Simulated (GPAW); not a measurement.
Planning a run of GPAW 26.7.0 on MgI2 (P-3m1). The input:

```python
import json
import numpy as np
from gpaw.mpi import world
from gpaw.hybrids.energy import non_self_consistent_energy
from gpaw.xc.rpa import RPACorrelation

exx = non_self_consistent_energy('full.gpw', 'EXX')
ecut = [115.2, 134.4, 153.6, 172.8, 192.0]
rpa = RPACorrelation('full.gpw', ecut=ecut, nfrequencies=10, skip_gamma=False, txt='rpa.txt')
res = {'exx_terms': exx, 'ec': rpa.calculate()}

if world.rank == 0:
    with open('result.json', 'w') as f:
        json.dump(res, f, default=lambda x: x.tolist())
```

The database entry behind the starting cell has ideal inner coordinates that were not refined, so it need not match the best structure at ambient conditions.

```sh
mpirun -n 4 gpaw python run.py
```

The stored states that it reads are on a 3×3×2 mesh. The structure is trigonal, space group P-3m1 (No. 164). The conventional cell has a = 4.140 Å, b = 4.140 Å, c = 6.880 Å, α = 90.00°, β = 90.00°, γ = 120.00°. Mg has 6 I at 2.94 Å nearest. I has 3 Mg at 2.94 Å nearest. Farther neighbours and most contacts between anions are not listed.

**Question.** How long will it take on 4 MPI ranks of Arm Neoverse V2, shared host, and how much memory?

It took 4.2 min; on shared hardware allow 2.1 min to 8.5 min. Peak host memory was 1.8 GiB.

[Paths, hosts, dates, memory and timing lines, banners, echoed tables and standing remarks are left out of the program output.]

[Logs are printed without paths, hosts, clocks, repeated set-up lines and the standing remarks that a program may print on its own settings, such as how far it seeks lower states.]

[Runs of the session that timed out or met a known fault of the program may be left out.]

[Hosts, paths, dates, database ids (printed as entryN), source tags and the programs' standing remarks are cut or masked in the printed files.]
